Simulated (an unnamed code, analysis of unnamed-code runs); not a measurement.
# H centre (neutral interstitial F) in CaF2: hyperfine coupling against experiment

How near does this set-up come to the measured hyperfine coupling? Subject: H centre (neutral interstitial F) in CaF2. Set-up: PBE0 with 0.4 exact exchange, 96-site cell, PBE lattice, 420 eV, k: the zone centre alone, relaxed with the hybrid. The model is a cell of 96 host atoms with 1 F put in. The isotropic coupling follows from the spin density at the nucleus, the nuclear g-factor and the total spin. The share of exact exchange is raised towards the value that wide-gap hosts need.

Measured beforehand: 19F on the interstitial side, contact part, printed as 230 G: 644.6 MHz, by EPR (spin resonance) (quoted in “Geometry and charge distribution of H centres in the fluorite structure”, 1981, S Parker, K S Song, C R A Catlow and A M Stoneham, quoting earlier work (1974)). 19F on the lattice side, contact part, printed as 221 G: 619.4 MHz, by EPR (spin resonance) (quoted in “Geometry and charge distribution of H centres in the fluorite structure”, 1981, S Parker, K S Song, C R A Catlow and A M Stoneham, quoting earlier work (1974)). The runs below try to reproduce this.

Program: the unnamed code. Level of theory: plane-wave PAW DFT, PBE0 form with 0.4 exact exchange; relaxation of all atoms of a defect supercell. Results are calculated unless marked as measured.

In doubt: the hybrid run may have settled on a false gap or state (step 2), so the values of those runs are not to be relied on.

**1. Set-up**

The cell holds 97 atoms: 32 Ca and 65 F. Its edges and angles: a = 11.021 Å, b = 11.021 Å, c = 11.021 Å, α = 90.0°, β = 90.0°, γ = 90.0°. It derives from CaF2 (space group Fm-3m). Nearest the centre at fractional (0.333, 0.333, 0.333): F97 at 0.81 Å, F12 at 1.16 Å, Ca27 at 2.25 Å, Ca16 at 2.25 Å, Ca50 at 2.25 Å, F6 at 2.38 Å, F7 at 2.38 Å, F8 at 2.38 Å.

The host's primitive cell comes from a first run (plane-wave PAW DFT, PBE; relaxation of the host's cell and atoms): vectors of 3.896, 3.896 and 3.896 Å. That is 13.94 Å³ an atom, 2.7 % over the diffraction cell's volume. The supercell is built on it.

**2. Relaxation, charge 0**

Every later number rests on the structure around the defect, so the atoms are relaxed at the host's lattice first.

Input file relax/input.yaml:

```yaml
relax:
  f_tol: 0.02
  max_steps: 80
  escape_saddle: false
crystal:
  lattice:
    - [11.02087044, 0.0, 0.0]
    - [0.0, 11.02087044, 0.0]
    - [0.0, 0.0, 11.02087044]
  atoms:
    - { symbol: Ca, position: [0.0, 0.0, 0.0] }
    - { symbol: Ca, position: [0.0, 0.25, 0.25] }
    - { symbol: Ca, position: [0.25, 0.0, 0.25] }
    - { symbol: Ca, position: [0.25, 0.25, 0.0] }
    - { symbol: F, position: [0.125, 0.125, 0.125] }
    - { symbol: F, position: [0.125, 0.375, 0.375] }
    - { symbol: F, position: [0.375, 0.125, 0.375] }
    - { symbol: F, position: [0.375, 0.375, 0.125] }
    - { symbol: F, position: [0.125, 0.125, 0.375] }
    - { symbol: F, position: [0.125, 0.375, 0.125] }
    - { symbol: F, position: [0.375, 0.125, 0.125] }
    - { symbol: F, position: [0.393337934, 0.393337934, 0.393337934] }
[... 3 atom lines left out ...]
    - { symbol: Ca, position: [0.25, 0.25, 0.5] }
    - { symbol: F, position: [0.125, 0.125, 0.625] }
[... 2 atom lines left out ...]
    - { symbol: F, position: [0.375, 0.375, 0.625] }
[... 1 atom line left out ...]
    - { symbol: F, position: [0.125, 0.375, 0.625] }
    - { symbol: F, position: [0.375, 0.125, 0.625] }
    - { symbol: F, position: [0.375, 0.375, 0.875] }
[... 2 atom lines left out ...]
    - { symbol: Ca, position: [0.25, 0.5, 0.25] }
[... 1 atom line left out ...]
    - { symbol: F, position: [0.125, 0.625, 0.125] }
[... 1 atom line left out ...]
    - { symbol: F, position: [0.375, 0.625, 0.375] }
[... 1 atom line left out ...]
    - { symbol: F, position: [0.125, 0.625, 0.375] }
[... 1 atom line left out ...]
    - { symbol: F, position: [0.375, 0.625, 0.125] }
    - { symbol: F, position: [0.375, 0.875, 0.375] }
    - { symbol: Ca, position: [0.0, 0.5, 0.5] }
[... 1 atom line left out ...]
    - { symbol: Ca, position: [0.25, 0.5, 0.75] }
    - { symbol: Ca, position: [0.25, 0.75, 0.5] }
    - { symbol: F, position: [0.125, 0.625, 0.625] }
[... 5 atom lines left out ...]
    - { symbol: F, position: [0.375, 0.625, 0.625] }
[... 2 atom lines left out ...]
    - { symbol: Ca, position: [0.5, 0.25, 0.25] }
[... 2 atom lines left out ...]
    - { symbol: F, position: [0.625, 0.125, 0.125] }
    - { symbol: F, position: [0.625, 0.375, 0.375] }
[... 2 atom lines left out ...]
    - { symbol: F, position: [0.625, 0.125, 0.375] }
    - { symbol: F, position: [0.625, 0.375, 0.125] }
[... 1 atom line left out ...]
    - { symbol: F, position: [0.875, 0.375, 0.375] }
    - { symbol: Ca, position: [0.5, 0.0, 0.5] }
    - { symbol: Ca, position: [0.5, 0.25, 0.75] }
[... 1 atom line left out ...]
    - { symbol: Ca, position: [0.75, 0.25, 0.5] }
[... 5 atom lines left out ...]
    - { symbol: F, position: [0.625, 0.375, 0.625] }
[... 2 atom lines left out ...]
    - { symbol: Ca, position: [0.5, 0.5, 0.0] }
    - { symbol: Ca, position: [0.5, 0.75, 0.25] }
    - { symbol: Ca, position: [0.75, 0.5, 0.25] }
[... 1 atom line left out ...]
    - { symbol: F, position: [0.625, 0.625, 0.125] }
[... 3 atom lines left out ...]
    - { symbol: F, position: [0.625, 0.625, 0.375] }
[... 3 atom lines left out ...]
    - { symbol: Ca, position: [0.5, 0.5, 0.5] }
[... 11 atom lines left out ...]
    - { symbol: F, position: [0.290438, 0.290438, 0.290438] }
basis:
  ecutwfc: 420
  xc_grid: 2
hamiltonian:
  xc: { preset: pbe0, exx: 0.4 }
kpoints:
  mp_grid: { grid: [1, 1, 1] }
magnetization:
  spin_polarized: true
  initial_magnetization: 1
  spin_locking: { lock_magnetization: hard }
scf:
  occupations: { method: fermi_dirac, width: 0.01 }
  max_iter: 120
output:
  forces: true
checkpoint:
  write: "../relax.run"
  compress: false
  write_wavefunctions: true
  write_every: 100000
```

On the command line:

```bash
dft run input.yaml --threads 4 --pin off --max-ram 14131MiB --backend cpu --events-out ev --progress --plain --runs-dir out
```

Numbers of over 12 decimals in the logs are rounded to 6 here.

Output:

```text
[... repeated set-up lines and file paths are left out, and long positions are rounded to six places ...]
Engine: dft, x86_64-unknown-linux-gnu
Pseudopotentials: kind: paw
Pseudopotential: Ca, paw, valence charge 10, recommended cutoff 420 eV (normal), Ca.paw
Pseudopotential: F, paw, valence charge 7, recommended cutoff 420 eV (normal), F.paw
Functional definition: unnamed
  parameter a_1 = 0.4
  exchange = (1 - a_1)*pbe_x + a_1*exact_x
  correlation = pbe_c
Crystal: 97 atoms, lattice volume = 1338.590 Å³
Basis set: ecut = 420 eV, 26145 PW (Γ), exchange–correlation on 150×150×150 points (8 copies of the dense FFT grid, shifted against one another)
Bands: 485, of which v1, the nominal top of the filled ones, is band 388 counted from 1 (387 counted from 0)
Symmetry: 6 space group operations
Space group: R3m (ITA 160), of the structure as read, at distance tolerance 1.1e-4 Å
Magnetic group: BNS 160.65 (UNI 1295), of the structure as read, at distance tolerance 1.1e-4 Å
k-points: 1
Non-local potential: Ca, projectors of the file, l = 0: 3, l = 1: 2, l = 2: 2
Non-local potential: F, projectors of the file, l = 0: 2, l = 1: 2, l = 2: 1
PAW form: soft (Blöchl's): semilocal exchange-correlation on the pseudo side does not see the compensation charge
PAW frozen core: Ca, regenerated for the run's functional, and the local potential with it (the file was generated under x = pbe(κ = 0.804, μ = 0.219515), c = pbe(β = 0.066725))
PAW frozen core: F, regenerated for the run's functional, and the local potential with it (the file was generated under x = pbe(κ = 0.804, μ = 0.219515), c = pbe(β = 0.066725))
PAW one-centre angular grid: Ca, 110 points (default); XC on 64 Gauss nodes
PAW one-centre angular grid: F, 110 points (default); XC on 64 Gauss nodes
Initial density: superposition of atomic densities (chi_scale 0.1, normalization cell, long waves kept (reshape's long-wave potential 0.35 eV rms))
Starting moments: Σ|m| = 1 μB on 97 of 97 sites
Initial wavefunctions: pseudopotential atomic-orbital guess
Functional: x = pbe(κ = 0.804, μ = 0.219515), c = pbe(β = 0.066725), warm-up for x = 0.6 pbe(κ = 0.804, μ = 0.219515) + 0.4 exact, c = pbe(β = 0.066725)
iter 1 solved again at ethr=4.42e-2 eV; its pass at ethr=1.00e-1 eV (dr2=3.43e2 eV) is discarded
SCF iter   1: F=—  HF=-110976.662647 eV  |F-HF|=—  |Δ(HF+E_count)|=         —  Δρ=8.16e-2 (↑7.86e-2 ↓8.16e-2)  dr2=3.46e2  dr2_m=8.84e-1  M=1.000 μB ∫|m|=1.086 μB  β_m=0.30  ethr=4.42e-2  ⟨swp⟩=2.0  Hψ=5506  notcnv=0
preconditioner: auto → none  [insulator: Δε(μ)=0.454 eV  Ē_g=6.421 eV  σ=0.010 eV  W_gap=1.00  n_scr=364 (ndim 8)  ℏωp=20.1 eV  f_vac=0.000  D(μ)=0.00/eV (n_scr^D=0)]
SCF iter   2: F=—  HF=-110884.923926 eV  |F-HF|=—  |Δ(HF+E_count)|=    9.17e1  Δρ=2.53e-2 (↑2.29e-2 ↓2.53e-2)  dr2=3.48e1  dr2_m=1.09e-1  M=1.000 μB ∫|m|=1.047 μB  β_m=0.30  ethr=4.42e-2  ⟨swp⟩=6.0  Hψ=2927  notcnv=0
SCF iter   3: F=—  HF=-110878.941067 eV  |F-HF|=—  |Δ(HF+E_count)|=    5.98e0  Δρ=1.98e-2 (↑1.05e-2 ↓1.98e-2)  dr2=1.14e1  dr2_m=8.61e-1  M=1.000 μB ∫|m|=1.068 μB  β_m=0.35  ethr=4.49e-3  ⟨swp⟩=17.5  Hψ=3002  notcnv=0  defer=39
SCF iter   4: F=—  HF=-110876.947310 eV  |F-HF|=—  |Δ(HF+E_count)|=    1.99e0  Δρ=1.17e-2 (↑7.59e-3 ↓1.17e-2)  dr2=3.80e0  dr2_m=2.35e-1  M=1.000 μB ∫|m|=1.066 μB  β_m=0.37  ethr=1.47e-3  ⟨swp⟩=20.0  Hψ=2794  notcnv=3
SCF iter   5: F=—  HF=-110877.829464 eV  |F-HF|=—  |Δ(HF+E_count)|=   8.82e-1  Δρ=1.22e-2 (↑4.96e-3 ↓1.22e-2)  dr2=2.33e0  dr2_m=3.61e-1  M=1.000 μB ∫|m|=1.103 μB  β_m=0.32  ethr=4.91e-4  ⟨swp⟩=14.5  Hψ=3276  notcnv=0  defer=4
SCF iter   6: F=—  HF=-110877.553669 eV  |F-HF|=—  |Δ(HF+E_count)|=   2.76e-1  Δρ=8.65e-3 (↑2.84e-3 ↓8.65e-3)  dr2=7.04e-1  dr2_m=2.43e-1  M=1.000 μB ∫|m|=1.099 μB  β_m=0.48  ethr=3.00e-4  ⟨swp⟩=7.5  Hψ=2211  notcnv=0
SCF iter   7: F=—  HF=-110877.605167 eV  |F-HF|=—  |Δ(HF+E_count)|=   5.15e-2  Δρ=6.32e-3 (↑1.90e-3 ↓6.32e-3)  dr2=5.45e-1  dr2_m=1.15e-1  M=1.000 μB ∫|m|=1.096 μB  β_m=0.43  ethr=9.09e-5  ⟨swp⟩=8.0  Hψ=2626  notcnv=0
iter 8 solved again at ethr=4.75e-6 eV; its pass at ethr=7.03e-5 eV (dr2=3.68e-2 eV) is discarded
SCF iter   8: F=—  HF=-110877.546307 eV  |F-HF|=—  |Δ(HF+E_count)|=   5.89e-2  Δρ=2.41e-3 (↑9.02e-4 ↓2.41e-3)  dr2=3.75e-2  dr2_m=2.54e-2  M=1.000 μB ∫|m|=1.088 μB  β_m=0.48  ethr=4.75e-6  ⟨swp⟩=11.0  Hψ=5076  notcnv=0  defer=60
SCF iter   9: F=—  HF=-110877.549237 eV  |F-HF|=—  |Δ(HF+E_count)|=   2.93e-3  Δρ=1.38e-3 (↑3.15e-4 ↓1.38e-3)  dr2=1.26e-2  dr2_m=7.64e-3  M=1.000 μB ∫|m|=1.089 μB  β_m=0.52  ethr=4.75e-6  ⟨swp⟩=17.0  Hψ=2774  notcnv=0  defer=17
SCF iter  10: F=—  HF=-110877.549386 eV  |F-HF|=—  |Δ(HF+E_count)|=   1.49e-4  Δρ=8.19e-4 (↑1.58e-4 ↓8.19e-4)  dr2=5.08e-3  dr2_m=2.53e-3  M=1.000 μB ∫|m|=1.088 μB  β_m=0.53  ethr=1.62e-6  ⟨swp⟩=7.0  Hψ=2241  notcnv=0  defer=3
SCF iter  11: F=—  HF=-110877.549021 eV  |F-HF|=—  |Δ(HF+E_count)|=   3.65e-4  Δρ=3.68e-4 (↑9.01e-5 ↓3.68e-4)  dr2=1.14e-3  dr2_m=5.03e-4  M=1.000 μB ∫|m|=1.088 μB  β_m=0.52  ethr=6.56e-7  ⟨swp⟩=7.0  Hψ=2273  notcnv=0  defer=4
SCF iter  12: F=—  HF=-110877.548940 eV  |F-HF|=—  |Δ(HF+E_count)|=   8.07e-5  Δρ=7.61e-5 (↑3.27e-5 ↓7.61e-5)  dr2=1.12e-4  dr2_m=1.36e-5  M=1.000 μB ∫|m|=1.087 μB  β_m=0.47  ethr=1.48e-7  ⟨swp⟩=7.0  Hψ=2044  notcnv=0  defer=4
SCF iter  13: F=—  HF=-110877.548927 eV  |F-HF|=—  |Δ(HF+E_count)|=   1.36e-5  Δρ=2.77e-5 (↑2.13e-5 ↓2.77e-5)  dr2=1.10e-5  dr2_m=3.72e-6  M=1.000 μB ∫|m|=1.088 μB  β_m=0.52  ethr=1.45e-8  ⟨swp⟩=5.5  Hψ=2038  notcnv=0  defer=9
SCF iter  14: F=—  HF=-110877.548928 eV  |F-HF|=—  |Δ(HF+E_count)|=   8.75e-7  Δρ=1.59e-5 (↑9.34e-6 ↓1.59e-5)  dr2=2.70e-6  dr2_m=9.76e-7  M=1.000 μB ∫|m|=1.088 μB  β_m=0.52  ethr=1.42e-9  ⟨swp⟩=5.0  Hψ=2218  notcnv=0
SCF iter  15: F=—  HF=-110877.548928 eV  |F-HF|=—  |Δ(HF+E_count)|=   4.05e-8  Δρ=4.66e-6 (↑3.98e-6 ↓4.66e-6)  dr2=2.56e-7  dr2_m=1.33e-7  M=1.000 μB ∫|m|=1.087 μB  β_m=0.53  ethr=3.48e-10  ⟨swp⟩=4.0  Hψ=2243  notcnv=0
SCF iter  16: F=-110877.548928 eV  HF=-110877.548928 eV  |F-HF|=4.71e-8  |Δ(HF+E_count)|=   7.09e-9  Δρ=2.04e-6 (↑1.76e-6 ↓2.04e-6)  dr2=6.43e-8  dr2_m=2.30e-8  M=1.000 μB ∫|m|=1.087 μB  ethr=3.30e-11  ⟨swp⟩=4.0  Hψ=2365  notcnv=0
SCF 1 converged in 16 iterations: F = -110877.548928 eV  dr2 = 6.43e-8
  greatest PAW one-centre occupation: 0.995 electrons in one spin orbital (limit 2), on the Ca atom at site 84 (counted from 0), in its partial waves of l = 0
the semilocal start has a gap of 0.146 eV: under exact exchange another state, often on complex orbitals, can lie lower than the one that it leads to. A single point with scf.lower_state_search: full and scf.eigensolver.gamma_real: false can look for it
[...]
iter 3 solved again at ethr=1.95e-9 eV; its pass at ethr=2.40e-8 eV (dr2=1.51e-5 eV) is discarded
SCF iter   3: F=—  HF=-110932.917715 eV  |F-HF|=—  |Δ(HF+E_count)|=   7.86e-5  Δρ=2.47e-5 (↑2.47e-5 ↓2.47e-5)  dr2=1.93e-5  dr2_m=1.94e-7  M=1.000 μB ∫|m|=1.152 μB  β_m=0.55  ethr=1.95e-9  ⟨swp⟩=3.0  Hψ=3785  notcnv=0
SCF iter   4: F=—  HF=-110932.917716 eV  |F-HF|=—  |Δ(HF+E_count)|=   8.55e-7  Δρ=1.40e-5 (↑1.02e-5 ↓1.40e-5)  dr2=4.04e-6  dr2_m=2.03e-7  M=1.000 μB ∫|m|=1.152 μB  β_m=0.69  ethr=1.93e-9  ⟨swp⟩=5.0  Hψ=2183  notcnv=0
SCF iter   5: F=—  HF=-110932.917716 eV  |F-HF|=—  |Δ(HF+E_count)|=   5.18e-7  Δρ=5.63e-6 (↑4.24e-6 ↓5.63e-6)  dr2=9.14e-7  dr2_m=1.51e-8  M=1.000 μB ∫|m|=1.152 μB  β_m=0.71  ethr=4.52e-10  ⟨swp⟩=4.0  Hψ=2115  notcnv=0
SCF iter   6: F=—  HF=-110932.917716 eV  |F-HF|=—  |Δ(HF+E_count)|=   2.09e-7  Δρ=9.49e-7 (↑9.49e-7 ↓8.85e-7)  dr2=3.41e-8  dr2_m=6.97e-10  M=1.000 μB ∫|m|=1.152 μB  β_m=0.68  ethr=1.05e-10  ⟨swp⟩=4.0  Hψ=1970  notcnv=0
SCF iter   7: F=—  HF=-110932.917716 eV  |F-HF|=—  |Δ(HF+E_count)|=   1.41e-8  Δρ=6.23e-7 (↑4.41e-7 ↓6.23e-7)  dr2=7.42e-9  dr2_m=9.66e-10  M=1.000 μB ∫|m|=1.152 μB  β_m=0.84  ethr=9.98e-12 (applied; sched 3.39e-12)  ⟨swp⟩=4.0  Hψ=2265  notcnv=0
SCF iter   8: F=—  HF=-110932.917716 eV  |F-HF|=—  |Δ(HF+E_count)|=   2.75e-9  Δρ=3.09e-7 (↑1.60e-7 ↓3.09e-7)  dr2=1.84e-9  dr2_m=2.30e-10  M=1.000 μB ∫|m|=1.152 μB  β_m=0.85  ethr=4.40e-12 (applied; sched 1.00e-12)  ⟨swp⟩=5.5  Hψ=1808  notcnv=0
SCF iter   9: F=-110932.917716 eV  HF=-110932.917716 eV  |F-HF|=3.93e-10  |Δ(HF+E_count)|=  3.64e-10  Δρ=1.64e-7 (↑5.11e-8 ↓1.64e-7)  dr2=5.02e-10  dr2_m=6.50e-11  M=1.000 μB ∫|m|=1.152 μB  ethr=4.45e-12 (applied; sched 1.00e-12)  ⟨swp⟩=6.0  Hψ=1806  notcnv=0
SCF 23 converged in 9 iterations: F = -110932.917716 eV  dr2 = 5.02e-10
  Residual-converged pass: ⟨swp⟩=2.5  Hψ=1750  notcnv=0  max |occ|·‖R‖ = 6.1e-7 eV (tolerance 6.7e-7 eV)  dr2=4.70e-10  dr2_m=6.76e-11  dr2_onsite=2.84e-11  max |Δocc| = 0.0e0
hybrid outer 2: dexx = +2.967e-4 eV, tail = 3.82e-6 eV, Δε = 1.50e-2 eV (about 4.48e-4 eV left of the loop's levels), ΔF = 2.43e-1 eV/Å (tail 1.01e-1)
SCF iter   1: F=—  HF=-110932.917722 eV  |F-HF|=—  |Δ(HF+E_count)|=         —  Δρ=3.98e-6 (↑3.89e-6 ↓3.98e-6)  dr2=3.74e-7  dr2_m=1.61e-9  M=1.000 μB ∫|m|=1.152 μB  β_m=0.30  ethr=2.46e-9  ⟨swp⟩=13.0  Hψ=3263  notcnv=0
SCF iter   2: F=—  HF=-110932.917722 eV  |F-HF|=—  |Δ(HF+E_count)|=   2.59e-8  Δρ=3.06e-6 (↑2.97e-6 ↓3.06e-6)  dr2=2.09e-7  dr2_m=1.28e-9  M=1.000 μB ∫|m|=1.152 μB  β_m=0.57  ethr=4.47e-11  ⟨swp⟩=5.0  Hψ=1917  notcnv=0
SCF iter   3: F=—  HF=-110932.917722 eV  |F-HF|=—  |Δ(HF+E_count)|=   1.02e-7  Δρ=9.56e-7 (↑7.43e-7 ↓9.56e-7)  dr2=2.58e-8  dr2_m=8.95e-10  M=1.000 μB ∫|m|=1.152 μB  β_m=0.58  ethr=2.69e-11  ⟨swp⟩=4.5  Hψ=2211  notcnv=0
SCF iter   4: F=-110932.917722 eV  HF=-110932.917722 eV  |F-HF|=5.09e-10  |Δ(HF+E_count)|=   7.07e-9  Δρ=2.41e-7 (↑2.41e-7 ↓2.13e-7)  dr2=8.83e-10  dr2_m=1.50e-10  M=1.000 μB ∫|m|=1.152 μB  ethr=7.99e-12 (applied; sched 2.55e-12)  ⟨swp⟩=4.5  Hψ=1811  notcnv=0
SCF 24 converged in 4 iterations: F = -110932.917722 eV  dr2 = 8.83e-10
  Residual-converged pass: ⟨swp⟩=2.0  Hψ=1745  notcnv=0  max |occ|·‖R‖ = 6.3e-7 eV (tolerance 6.7e-7 eV)  dr2=8.97e-10  dr2_m=1.50e-10  dr2_onsite=9.12e-11  max |Δocc| = 0.0e0
hybrid outer 3: dexx = +1.360e-7 eV, tail = 4.20e-9 eV, Δε = 8.49e-5 eV (about 3.77e-6 eV left of the loop's levels), ΔF = 8.59e-3 eV/Å (tail 2.94e-3)
this state was not tested for a lower state beside it, because the functional holds exact exchange (a hybrid, or Hartree-Fock), whose exchange loop this test does not read (fock_operator); [...]
relax step   8: F+E_penalty+E_count = -110932.91772197 eV  Δ(F+E_penalty+E_count) = -8.207e-3 eV  max|allowed force component| = 1.343e-2 eV/Å  Δτ_max = 0.0252 Å  (19 SCF iters, accepted)
hybrid SCF converged: 3 outer / 19 inner (+0 warm-up), last move |dexx| = 1.36e-7 eV, tail = 4.20e-9 eV
Magnetization: 1.0000 μB (388.0000 up, 387.0000 down)
Absolute magnetization: 1.1555 μB (∫|ρ↑−ρ↓|, with the PAW one-centre terms)
Spin contamination: 0.0074 ħ² per cell (⟨S²⟩ above its minimum at these occupations)
Per-site moments (μB) at R_I (Å): [(5.200299734695958e-5, 0.980819), (-0.000130579, 0.978828), (-0.000130579, 0.978828), [... 94 left out ...]
Free energy (F): -110932.917722 eV
Harris-Foulkes:  -110932.917722 eV  (|F-HF|=5.24e-10)
Internal energy: -110932.917722 eV  (E = F + TS)
E sigma→0 (E₀):  -110932.917722 eV
Fermi energy:    3.048608 (↑ 5.747251, ↓ 3.045834) eV
--- Per-component energies (eV) ---
  E_band       = -9433.064083
  E_kinetic    = 22570.439420
  E_local      = -58461.766023  (includes V_loc(G=0)·N_el)
  E_nonlocal   = 6647.564673
  E_hartree    = 20916.845230
  E_xc         = -6099.456035
  E_vxc        = -7719.089353  (∫ρ·V_xc dr)
  E_exx        = -4786.031900  (= α·E_x^exact, valence–valence)
  E_paw        = -39358.069968  (= ΣΔE_a)
  E_vpaw       = -4731.972081  (= ΣTr[D̂ρ^β])
  E_aug_tail   = 0.132117  (compensation charges beyond the density's cutoff)
  E_ewald      = -52352.268633
  E_core_change = -10.306612  (= ΣΔE_core)
  E_smearing   = -0.000000  (= −TS)
  E_closure    = 0.000009  (closes the sum)
  Σ components = -110932.917722   (vs F -110932.917722, Δ=-1.46e-11)
--- Forces (eV/Å), atoms counted from 1 ---
  atom   1  Ca     0.01148733     0.01148733     0.01148733
  atom   2  Ca    -0.00111735    -0.00693992    -0.00693992
  [... 3 atoms left out ...]
  atom   6  F      0.01207830    -0.00584587    -0.00584587
  atom   7  F     -0.00584587     0.01207830    -0.00584587
  atom   8  F     -0.00584587    -0.00584587     0.01207830
  [... 1 atom left out ...]
  atom  10  F     -0.00127522     0.00065910    -0.00127522
  [... 1 atom left out ...]
  atom  12  F      0.00372823     0.00372823     0.00372823
  [... 3 atoms left out ...]
  atom  16  Ca     0.00270121     0.00270121    -0.00647966
  [... 10 atoms left out ...]
  atom  27  Ca     0.00270121    -0.00647966     0.00270121
  [... 22 atoms left out ...]
  atom  50  Ca    -0.00647966     0.00270121     0.00270121
  [... 34 atoms left out ...]
  atom  85  Ca    -0.00296400    -0.00296400    -0.00296400
  [... 11 atoms left out ...]
  atom  97  F     -0.01342774    -0.01342774    -0.01342774
  max |Σ_I F_I| component: 4.65e-5 eV/Å
--- Band table (eV) ---
  k-point 0 ↑: bands = ["-39.6211", "-39.6142", "-39.6142", "-39.5467", [... 432 left out ...] "14.7029", "14.7029", "14.7071", "14.7148"]
  k-point 0 ↓: bands = ["-39.6232", "-39.6166", "-39.6166", "-39.5444", [... 432 left out ...] "14.7038", "14.7038", "14.7153", "14.7153"]
  guard bands above this table: 45 of the run's 485 bands. The solve was not asked for them (output.publish_guard_bands: true or output.eigenvalues: true publishes all)
--- Relaxed structure (8 steps of the walk, 7 accepted, 0 SCFs on fresh bases) ---
  F+E_penalty+E_count = -110932.91772197 eV   max|allowed force component| = 1.343e-2 eV/Å
  atoms:
    - { symbol: Ca, position: [0.001675, 0.001675, 0.001675] }
    - { symbol: Ca, position: [0.000405, 0.252418, 0.252418] }
    [... 3 atoms left out ...]
    - { symbol: F, position: [0.113090, 0.382150, 0.382150] }
    - { symbol: F, position: [0.382150, 0.113090, 0.382150] }
    - { symbol: F, position: [0.382150, 0.382150, 0.113090] }
    [... 1 atom left out ...]
    - { symbol: F, position: [0.122105, 0.380014, 0.122105] }
    [... 1 atom left out ...]
    - { symbol: F, position: [0.370785, 0.370785, 0.370785] }
    [... 3 atoms left out ...]
    - { symbol: Ca, position: [0.245402, 0.245402, 0.502302] }
    [... 10 atoms left out ...]
    - { symbol: Ca, position: [0.245402, 0.502302, 0.245402] }
    [... 22 atoms left out ...]
    - { symbol: Ca, position: [0.502302, 0.245402, 0.245402] }
    [... 34 atoms left out ...]
    - { symbol: Ca, position: [0.503899, 0.503899, 0.503899] }
    [... 11 atoms left out ...]
    - { symbol: F, position: [0.270888, 0.270888, 0.270888] }
```

The job ended after 60 min (4 threads of Intel Xeon Platinum 8559C (Emerald Rapids), shared host; peak memory 6 GiB; 3.9 h of CPU time).

(Continued in part 2 of 2.)

[Logs are printed without paths, hosts, clocks, repeated set-up lines and the standing remarks that a program may print on its own settings, such as how far it seeks lower states.]

[Hosts, paths, dates, database ids (printed as entryN), source tags and the programs' standing remarks are cut or masked in the printed files.]

[For some hosts the program warned that the k-mesh of the response run may be too coarse for force constants and the static dielectric constant; such warnings are not shown here.]
